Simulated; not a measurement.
# SrZrO3: spectral function in the small cell's zone, part 2 of 2

How much of the parent's band structure survives the superstructure in SrZrO3?

DFT, LDA, plane-wave PAW, default files, scalar-relativistic.

So far: The structure; Effective bands.

### 2. Effective bands (continued)

The intensity has structure finer than the step of the table below, so its rows give means over 1 eV, whole bins alone (the curve runs from -26.7 to 1.41 eV). Peaks (eV: height): Zr L-beta2 -15.6: 25.7, -3.0: 100.0; O K -0.6: 99.5; O K, E along x -2.0: 75.1, -0.6: 100; O K, E along y -0.7: 100; O K, E along z -0.6: 100.

Shapes are the site's partial DOS without matrix elements, which overweights lines from ligand s bands. Table of intensity by emission energy less the core level's binding energy, zero at the valence-band maximum; means over each step; values in % of the unpolarised maximum:

| emission energy less the core level's binding energy (eV) | Zr L-beta2 | O K | O K, E along x | O K, E along y | O K, E along z |
| --- | --- | --- | --- | --- | --- |
| -26 | 0.732 | 0.391 | 0.360 | 0.422 | 0.393 |
| -25 | 0.954 | 1.39 | 1.33 | 1.45 | 1.40 |
| -24 | 0.901 | 0.418 | 0.416 | 0.419 | 0.420 |
| -23 | 0.908 | 0.120 | 0.117 | 0.122 | 0.120 |
| -22 | 1.06 | 0.0668 | 0.0652 | 0.0683 | 0.0670 |
| -21 | 1.36 | 0.0508 | 0.0497 | 0.0520 | 0.0509 |
| -20 | 1.89 | 0.0462 | 0.0451 | 0.0473 | 0.0461 |
| -19 | 2.90 | 0.0474 | 0.0462 | 0.0487 | 0.0472 |
| -18 | 5.22 | 0.0550 | 0.0534 | 0.0569 | 0.0547 |
| -17 | 11.5 | 0.0873 | 0.0843 | 0.0907 | 0.0870 |
| -16 | 22.7 | 0.256 | 0.246 | 0.265 | 0.256 |
| -15 | 21.6 | 0.503 | 0.432 | 0.611 | 0.464 |
| -14 | 11.9 | 0.371 | 0.335 | 0.406 | 0.370 |
| -13 | 5.98 | 0.118 | 0.113 | 0.123 | 0.118 |
| -12 | 3.77 | 0.104 | 0.102 | 0.106 | 0.103 |
| -11 | 3.06 | 0.117 | 0.116 | 0.119 | 0.117 |
| -10 | 3.01 | 0.144 | 0.143 | 0.145 | 0.144 |
| -9 | 3.41 | 0.187 | 0.186 | 0.188 | 0.187 |
| -8 | 4.38 | 0.258 | 0.256 | 0.260 | 0.257 |
| -7 | 6.38 | 0.386 | 0.382 | 0.390 | 0.385 |
| -6 | 10.8 | 0.658 | 0.648 | 0.670 | 0.657 |
| -5 | 23.3 | 1.52 | 1.46 | 1.58 | 1.51 |
| -4 | 61.7 | 16.8 | 14.6 | 19.1 | 16.8 |
| -3 | 97.2 | 50.9 | 53.4 | 48.5 | 50.9 |
| -2 | 77.4 | 65.6 | 67.7 | 63.6 | 65.5 |
| -1 | 40.5 | 79.1 | 76.5 | 82.4 | 78.3 |
| 0 | 18.6 | 35.6 | 35.8 | 34.4 | 36.7 |

Sums over each group's atoms; left-over states aren't shared out by site. Site centres, by row:

| group | element | shell | occupied states | centre of occupied part (eV) | centre up to the window's top (eV) |
| --- | --- | --- | --- | --- | --- |
| Zr1 | Zr | 5s | 1.917 | -10.54 | -9.003 |
| Zr1 | Zr | 4p | 22.49 | -25.03 | -25.03 |
| Zr1 | Zr | 5p | 1.435 | -9.693 | -9.635 |
| Zr1 | Zr | 4d | 9.627 | -5.287 | 1.073 |
| Sr5 | Sr | 5s | 0.6346 | -8.373 | -2.546 |
| Sr5 | Sr | 4p | 11.78 | -14.79 | -14.79 |
| Sr5 | Sr | 5p | 0.168 | -2.281 | -1.761 |
| Sr7 | Sr | 5s | 0.6338 | -8.474 | -2.432 |
| Sr7 | Sr | 4p | 11.76 | -14.68 | -14.68 |
| Sr7 | Sr | 5p | 0.182 | -2.192 | -1.723 |
| O9 | O | 2s | 7.025 | -15.3 | -15.06 |
| O9 | O | 2p | 20.35 | -1.974 | -1.593 |
| O13 | O | 2s | 6.996 | -15.4 | -15.12 |
| O13 | O | 2p | 20.27 | -2.095 | -1.696 |
| O17 | O | 2s | 7.009 | -15.34 | -15.09 |
| O17 | O | 2p | 20.3 | -2.023 | -1.631 |

The broadened DOS, unweighted empty DOS by E, zero at the valence-band maximum; read off at these points:

E (eV), broadened DOS, unweighted empty DOS (states/eV/cell) and a bar:
```
    -0.94        0.0 
    -0.74        0.0 
    -0.54        0.0 
    -0.24        0.0 
    -0.04        0.0 
     0.16        0.0 
     0.36        0.0 
     0.56        0.0 
     0.86        0.0 
     1.06        0.0 
     1.26        0.0 
     1.46        0.0 
     1.66        0.0 
     1.96        0.0 
     2.16        0.0 
     2.36        0.0 
     2.56        0.0 
     2.86        0.0 
     3.06        0.0 
     3.26        0.1 
     3.46        0.7 ##
     3.66        1.8 ####
     3.96        3.8 #########
     4.16        5.0 ############
     4.36        5.9 ##############
     4.56        6.6 ###############
     4.76        7.3 #################
     5.06        9.6 ######################
     5.26       11.3 ##########################
     5.46       12.9 ##############################
```

Recipe: projected DOS times atomic cross section and asymmetry factor (unpolarised light, 90° from the beam), occupied states only, Fermi edge at 300 K, a Lorentzian width of 0.1 eV growing by 0.03 eV per eV of binding energy, and a resolution of 0.3 eV. Curves are cut 10 eV under the photon energy, above any shell that the free atom's threshold puts out of reach, or at the lower edge of the window: 11.2 eV at 21.2 eV, 26.7 eV at 100 eV, 26.7 eV at 600 eV, 26.7 eV at 1486.7 eV and 26.7 eV at 8047.8 eV. A star in tables and legends marks shells that hold the states left over by the projection (0.9 % of the filled ones), a stand-in for orbitals that the files don't project on. Matrix elements of the solid and inelastic losses aren't modelled, nor non-dipole terms, which matter above 3 keV.

Share of each shell in the spectrum's area (%), by photon energy:

| shell | 21.2 eV | 100 eV | 600 eV | 1486.7 eV | 8047.8 eV |
| --- | --- | --- | --- | --- | --- |
| O 2s | 0.0 | 23.4 | 24.3 | 17.0 | 11.8 |
| O 2p | 78.9 | 68.0 | 9.2 | 2.5 | 0.3 |
| Sr 4p | 0.0 | 3.7 | 26.6 | 33.6 | 35.8 |
| Zr 4p | 0.0 | 4.0 | 31.9 | 41.9 | 49.4 |
| Zr 4d | 19.3 | 0.7 | 7.0 | 4.1 | 0.9 |
| Sr 4d* | 1.6 | 0.1 | 0.5 | 0.2 | 0.0 |

At this lattice the functional leaves a pressure of -6.9 GPa, which narrows the bands against the functional's own equilibrium.

### 3. Other settings

This step: DFT, LDA, plane-wave PAW, default files, scalar-relativistic; changed: basis.ecutwfc = "600 eV", kpoints.mp_grid.shift = [0.5, 0.5, 0.5].

Some settings are changed to see whether the read-outs move.

Input file input.yaml:

```yaml
crystal:
  lattice:
    - [4.135, -4.1366, 0.0]
    - [4.135, 4.1366, 0.0]
    - [0.0, 0.0, 8.2586]
  atoms:
    - { symbol: Zr, position: [0.5, 0.0, 0.5] }
    - { symbol: Zr, position: [0.5, 0.0, 0.0] }
    - { symbol: Zr, position: [0.0, 0.5, 0.5] }
    - { symbol: Zr, position: [0.0, 0.5, 0.0] }
    - { symbol: Sr, position: [0.4897, 0.5103, 0.75] }
    - { symbol: Sr, position: [0.5103, 0.4897, 0.25] }
    - { symbol: Sr, position: [0.9929, 0.0071, 0.75] }
    - { symbol: Sr, position: [0.0071, 0.9929, 0.25] }
    - { symbol: O, position: [0.77, 0.23, 0.4595] }
    - { symbol: O, position: [0.23, 0.77, 0.9595] }
    - { symbol: O, position: [0.23, 0.77, 0.5405] }
    - { symbol: O, position: [0.77, 0.23, 0.0405] }
    - { symbol: O, position: [0.2694, 0.2694, 0.5] }
    - { symbol: O, position: [0.7306, 0.7306, 0.0] }
    - { symbol: O, position: [0.7306, 0.7306, 0.5] }
    - { symbol: O, position: [0.2694, 0.2694, 0.0] }
    - { symbol: O, position: [0.4618, 0.9666, 0.25] }
    - { symbol: O, position: [0.5382, 0.0334, 0.75] }
    - { symbol: O, position: [0.9666, 0.4618, 0.75] }
    - { symbol: O, position: [0.0334, 0.5382, 0.25] }
kpoints:
  mp_grid: { grid: [4, 4, 4], shift: [0.5, 0.5, 0.5] }
scf:
  occupations: { method: fermi_dirac, width: 0.02 }
  n_extra_bands: 16
hamiltonian:
  xc: lda
  pseudopotentials: { kind: paw }
output:
  forces: true
  stress: true
  eigenstates:
    kpoints:
      - [0.0, 0.0, 0.0]
      - [8.625e-05, 8.625e-05, -0.2498275]
      - [0.0001725, 0.0001725, -0.499655]
      - [0.00025875, 0.00025875, 0.2505175]
      - [0.000345, 0.000345, 0.00069]
      - [-0.124655, 0.125345, 0.00069]
      # [... 12 more points ...]
      - [-0.437279, -0.437279, -0.125096]
      - [-0.374558, -0.374558, -0.250192]
    e_range: [-9.0, 7.0]
    unfold: { supercell_matrix: [[0, -1, 0], [1, 0, 0], [1, 1, 2]] }
basis:
  ecutwfc: "600 eV"
```

Started as:

```bash
$ dft run input.yaml --threads 4 --pin off --max-ram 10240MiB --backend cpu --events-out ev --progress --plain --runs-dir out
```

Numbers of over 12 decimals in the logs are rounded to 6 here.

What it wrote:

```text
[...]
Crystal: 20 atoms, lattice volume = 282.524 Å³
Basis set: ecut = 600 eV, 9421 PW (Γ)
Bands: 96, of which v1, the nominal top of the filled ones, is band 80 counted from 1 (79 counted from 0)
Symmetry: 8 space group operations
[...]
k-points: 12 of 64
[...]
SCF iter   1: F=—  HF=-36788.051993 eV  |F-HF|=—  |Δ(HF+E_count)|=         —  Δρ=1.70e-2  dr2=7.70e-1  ethr=1.77e-3  ⟨swp⟩=9.4  Hψ=5961  notcnv=0  defer=30
[...]
SCF iter   7: F=-36787.869456 eV  HF=-36787.869456 eV  |F-HF|=1.68e-8  |Δ(HF+E_count)|=   1.82e-6  Δρ=5.58e-6  dr2=7.48e-8  ethr=6.25e-11  ⟨swp⟩=13.5  Hψ=7828  notcnv=0
SCF 1 converged in 7 iterations: F = -36787.869456 eV  dr2 = 7.48e-8
[...]
NSCF: frozen V_eff on 20 k-points
SCF converged after 7 iterations
Free energy (F): -36787.869456 eV
[...]
Internal energy: -36787.869456 eV  (E = F + TS)
E sigma→0 (E₀):  -36787.869456 eV
Fermi energy:    10.346367 eV
[...]
--- Forces (eV/Å), atoms counted from 1 ---
  atom   1  Zr    -0.00000000     0.00000000     0.00000000
  atom   2  Zr    -0.00000000     0.00000000     0.00000000
  atom   3  Zr    -0.00000000     0.00000000     0.00000000
  atom   4  Zr    -0.00000000     0.00000000     0.00000000
  atom   5  Sr     0.00000000    -0.01994403     0.00000000
  atom   6  Sr     0.00000000     0.01994403     0.00000000
  atom   7  Sr     0.00000000    -0.05864561     0.00000000
  atom   8  Sr     0.00000000     0.05864561     0.00000000
  atom   9  O      0.00000000    -0.05059026    -0.09407380
  atom  10  O      0.00000000     0.05059026    -0.09407380
  atom  11  O      0.00000000     0.05059026     0.09407380
  atom  12  O     -0.00000000    -0.05059026     0.09407380
  atom  13  O      0.21127193     0.00000000     0.00000000
  atom  14  O     -0.21127193     0.00000000     0.00000000
  atom  15  O     -0.21127193    -0.00000000     0.00000000
  atom  16  O      0.21127193     0.00000000     0.00000000
  atom  17  O     -0.36618273     0.08944502     0.00000000
  atom  18  O      0.36618273    -0.08944502     0.00000000
  atom  19  O     -0.36618273    -0.08944502     0.00000000
  atom  20  O      0.36618273     0.08944502     0.00000000
  max |Σ_I F_I| component: 1.39e-17 eV/Å
--- Stress (GPa, compression-positive) ---
       -7.937475       0.000000       0.000000
        0.000000      -5.982265       0.000000
        0.000000       0.000000      -6.755431
  P = ⅓ Tr σ = -6.8917 GPa (-68.917 kbar)
--- Band table (eV; the first three rows and the last of 12) ---
  k-point 0: bands = [... 76 lower, 8.3242, 8.3725, 8.4100, 8.5489, 12.1354, 12.3588, 12.4466, 12.6679, ... 12 higher]
  k-point 1: bands = [... 76 lower, 8.2388, 8.2541, 8.4193, 8.4356, 12.4303, 12.5400, 12.7196, 12.9465, ... 12 higher]
  k-point 2: bands = [... 76 lower, 8.1048, 8.1777, 8.1803, 8.4414, 12.5447, 13.1738, 13.2137, 13.3833, ... 12 higher]
  k-point 11: bands = [... 76 lower, 7.9799, 8.0907, 8.2739, 8.3123, 13.0376, 13.1693, 13.6886, 13.7762, ... 12 higher]
```

The job ended after 16 s (4 threads of Intel Xeon Platinum 8488C (Sapphire Rapids), shared host; peak memory 1.6 GiB; 60 s of CPU time).

Numbers from this step:

```
free energy       : -36787.8695 eV
Fermi energy      : 10.35 eV
pressure          : -6.892 GPa
gap on the k-mesh : 3.586 eV
```

A(k,E), total over k along the path and E. Zero: valence-band maximum.

Values in eV⁻¹, 12 rows by 16 columns, each cell a mean:
```
3.7 3.5 3.1 3.3 2.9 2.7 2.1 1.7 3.0 4.0 3.5 3.8 4.6 4.1 4.0 3.1
1.7 1.6 1.8 1.1 1.8 2.4 3.4 4.5 3.5 1.3 1.7 1.7 1.8 1.7 1.5 1.9
2.3 1.8 0.9 0.9 0.6 0.2 0.1 0.1 0.2 2.1 2.4 2.3 1.4 0.9 0.8 0.6
0.3 0.1 0.1 0.1 0.1 0.1 0.1 0.1 0.1 0.1 0.2 0.2 0.1 0.1 0.1 0.1
0.1 0.1 0.1 0.1 0.1 0.1 0.1 0.1 0.1 0.1 0.1 0.1 0.1 0.1 0.1 0.1
2.0 1.2 0.8 0.8 0.5 0.3 0.3 0.3 0.3 0.8 1.7 1.8 0.9 0.8 0.8 0.6
5.5 5.3 4.5 4.2 4.6 5.1 5.3 4.9 4.9 5.3 5.6 5.7 4.9 4.3 4.2 4.9
2.9 4.0 5.3 6.3 5.8 5.3 4.5 4.5 4.4 4.0 2.9 2.9 4.4 5.6 6.2 5.0
3.5 3.6 2.9 1.6 2.7 3.5 4.9 5.7 5.7 4.8 3.6 3.6 3.6 2.6 1.8 3.1
1.7 1.4 1.8 2.5 1.9 1.2 0.4 0.2 0.2 0.5 1.5 1.5 1.4 2.1 2.3 1.6
0.1 0.1 0.1 0.1 0.1 0.1 0.1 0.1 0.1 0.1 0.1 0.1 0.1 0.1 0.1 0.1
0.0 0.0 0.0 0.0 0.0 0.0 0.0 0.0 0.0 0.0 0.0 0.0 0.0 0.0 0.0 0.0
```
Columns: k along the path (Å⁻¹) from 0 to 3.36 (not evenly spaced); rows upwards: E (eV) from -6.90 to 6.66.

Peaks of A(k,E) at the labelled points: for each region the eleven nearest the zero at most, each over 6 % of that point's highest, and the highest may be left out; weight and spread sum the levels within three half widths or 0.3 eV, so near peaks share levels. Peaks of the spectral function, the first 40 of 63 rows:

| point | weight on | E (eV) | A (1/eV) | weight near the peak | rms spread of levels (eV) |
| --- | --- | --- | --- | --- | --- |
| Γ | total | -3.66 | 6.38 | 2.151 | 0.076 |
| Γ | total | -3.22 | 11.72 | 3.784 | 0.052 |
| Γ | total | -1.62 | 8.909 | 3.073 | 0.066 |
| Γ | total | -0.84 | 9.377 | 2.668 | 0.04 |
| Γ | total | -0.2 | 15.26 | 5.96 | 0.102 |
| Γ | total | 3.5 | 10.38 | 2.813 | 0.024 |
| Γ | total | 4.72 | 4.015 | 0.96 | 0 |
| Γ | total | 5.24 | 3.868 | 0.913 | 0 |
| Γ | total | 5.94 | 4.48 | 1.097 | 0.062 |
| Γ | total | 6.48 | 10.12 | 3.724 | 0.075 |
| X | total | -3.92 | 4.677 | 2.905 | 0.115 |
| X | total | -3.66 | 7.908 | 3.849 | 0.134 |
| X | total | -2.34 | 4.812 | 1.895 | 0.136 |
| X | total | -2.02 | 9.084 | 5.428 | 0.13 |
| X | total | -1.76 | 14.43 | 5.873 | 0.127 |
| X | total | -1.22 | 6.314 | 1.836 | 0.046 |
| X | total | -0.66 | 4.975 | 1.332 | 0.089 |
| X | total | -0.34 | 8.013 | 2.995 | 0.123 |
| X | total | -0.08 | 5.012 | 3.04 | 0.126 |
| X | total | 3.52 | 0.925 | 0.187 | 0.021 |
| X | total | 3.86 | 3.471 | 0.854 | 0 |
| P | total | -3.62 | 7.809 | 3.89 | 0.132 |
| P | total | -3.38 | 7.909 | 3.89 | 0.132 |
| P | total | -2.86 | 1.329 | 0.151 | 0.017 |
| P | total | -2.46 | 8.344 | 2.085 | 0.043 |
| P | total | -1.94 | 11.03 | 3.822 | 0.076 |
| P | total | -1.56 | 5.645 | 2.324 | 0.113 |
| P | total | -1.44 | 6.217 | 4.118 | 0.171 |
| P | total | -1.18 | 8.677 | 3.258 | 0.124 |
| P | total | -0.54 | 10.39 | 3.973 | 0.071 |
| P | total | -0.46 | 10.75 | 3.973 | 0.071 |
| P | total | 4.86 | 7.298 | 1.93 | 0.056 |
| N | total | -3.08 | 8.428 | 2 | 0.009 |
| N | total | -2.4 | 17.89 | 8 | 0.106 |
| N | total | -2 | 9.085 | 2 | 0.01 |
| N | total | -0.74 | 8.608 | 5 | 0.126 |
| N | total | -0.52 | 10.77 | 6 | 0.144 |
| N | total | 5.18 | 11.63 | 6 | 0.117 |
| N | total | 5.4 | 10.23 | 6 | 0.117 |
| N | total | 6.56 | 5.081 | 2 | 0.071 |

Edge weights, by row:

| state (among the solved points) | E (eV) | k1 | k2 | k3 | weight |
| --- | --- | --- | --- | --- | --- |
| valence top | 0.018 | 0 | 0 | 0 | 0.955 |
| valence top | 0.018 | 0 | 0 | 0.5 | 0.045 |
| conduction bottom | 3.466 | 0 | 0 | 0 | 0.976 |
| conduction bottom | 3.466 | 0 | 0 | 0.5 | 0.024 |

Levels are drawn here with a half width of 0.08 eV, so heights of A(k,E) don't compare between steps with other widths.

The two runs compared:

| quantity | this run | base run | difference |
| --- | --- | --- | --- |
| gap on the k-mesh (eV) | 3.5864 | 3.4383 | 0.148 |

The two runs differ clearly in the gap on the k-mesh: 3.59 eV against 3.44 eV.

The gap on the k-mesh moves by 0.15 eV at most against the base run.

### 4. What came out

* least gap of the main run, on its meshes and path: 3.43 eV
* valence top among the solved points: -0.01 eV, weight 0.95 at (0.00, 0.00, 0.00) of the small cell's zone
* conduction bottom among the solved points: 3.44 eV, weight 0.98 at (0.00, 0.00, 0.00) of the small cell's zone
* weight of the stored levels near the edges (6 eV each way at most) held by levels of under half a state: 10 %, in 13.5 levels a point
* strongest listed peak within 13 eV of the zero, at 1486.7 eV: 3.4 eV binding, mostly Zr 4d
* strongest listed peak within 13 eV of the zero, at 21.2 eV: 0.7 eV binding, mostly O 2p
* Zr 4d centre of the filled part: -5.29 eV (2.4 states an atom)

In SrZrO3, 78 % of the unfolded weight of the stored levels near the edges (6 eV each way at most) lies in levels of weight 0.8 or more, which follow one band of the small cell, and 10 % in levels under 0.5 (counting the strongest levels, 40 or so a point); close or degenerate levels can share a band's weight without a visible splitting, and the cell has a gap of 3.43 eV. At 21.2 eV the valence spectrum has its highest listed peaks within 10.8 eV at 0.7 eV (O 2p), 2.1 eV (O 2p) and 3.4 eV (O 2p). At 1486.7 eV the valence spectrum has its highest listed peaks within 13 eV at 0.7 eV (O 2p), 2.4 eV (Zr 4d) and 3.4 eV (Zr 4d), and the deeper Zr 4p line at 25.0 eV is higher still (without the spin–orbit splitting that a measurement shows). The shell named is the one with most of the intensity, cross sections included, not always the one with most states there. Semilocal Kohn–Sham gaps are too small. The cell isn't relaxed at this level (forces up to 0.38 eV/Å). The small cell is a construct: the lattice that results if the sites told apart by the superstructure are taken as alike. No such crystal need exist. Point labels of the unfolded spectra are those of the small cell's ideal zone; band tables of other cells use their own zones, and a strained cell shifts the points a little. In an ordered cell, fractional weights come from the new period, which folds the small cell's bands onto each other and mixes them.

[Logs are printed without paths, hosts, clocks, repeated set-up lines and the standing remarks that a program may print on its own settings, such as how far it seeks lower states.]

[Hosts, paths, dates, database ids (printed as entryN), source tags and the programs' standing remarks are cut or masked in the printed files.]

[Maps of the electrostatic potential energy from the program leave out the sawtooth potential of an applied field or a dipole correction, so their vacuum need not be flat; work functions include it.]
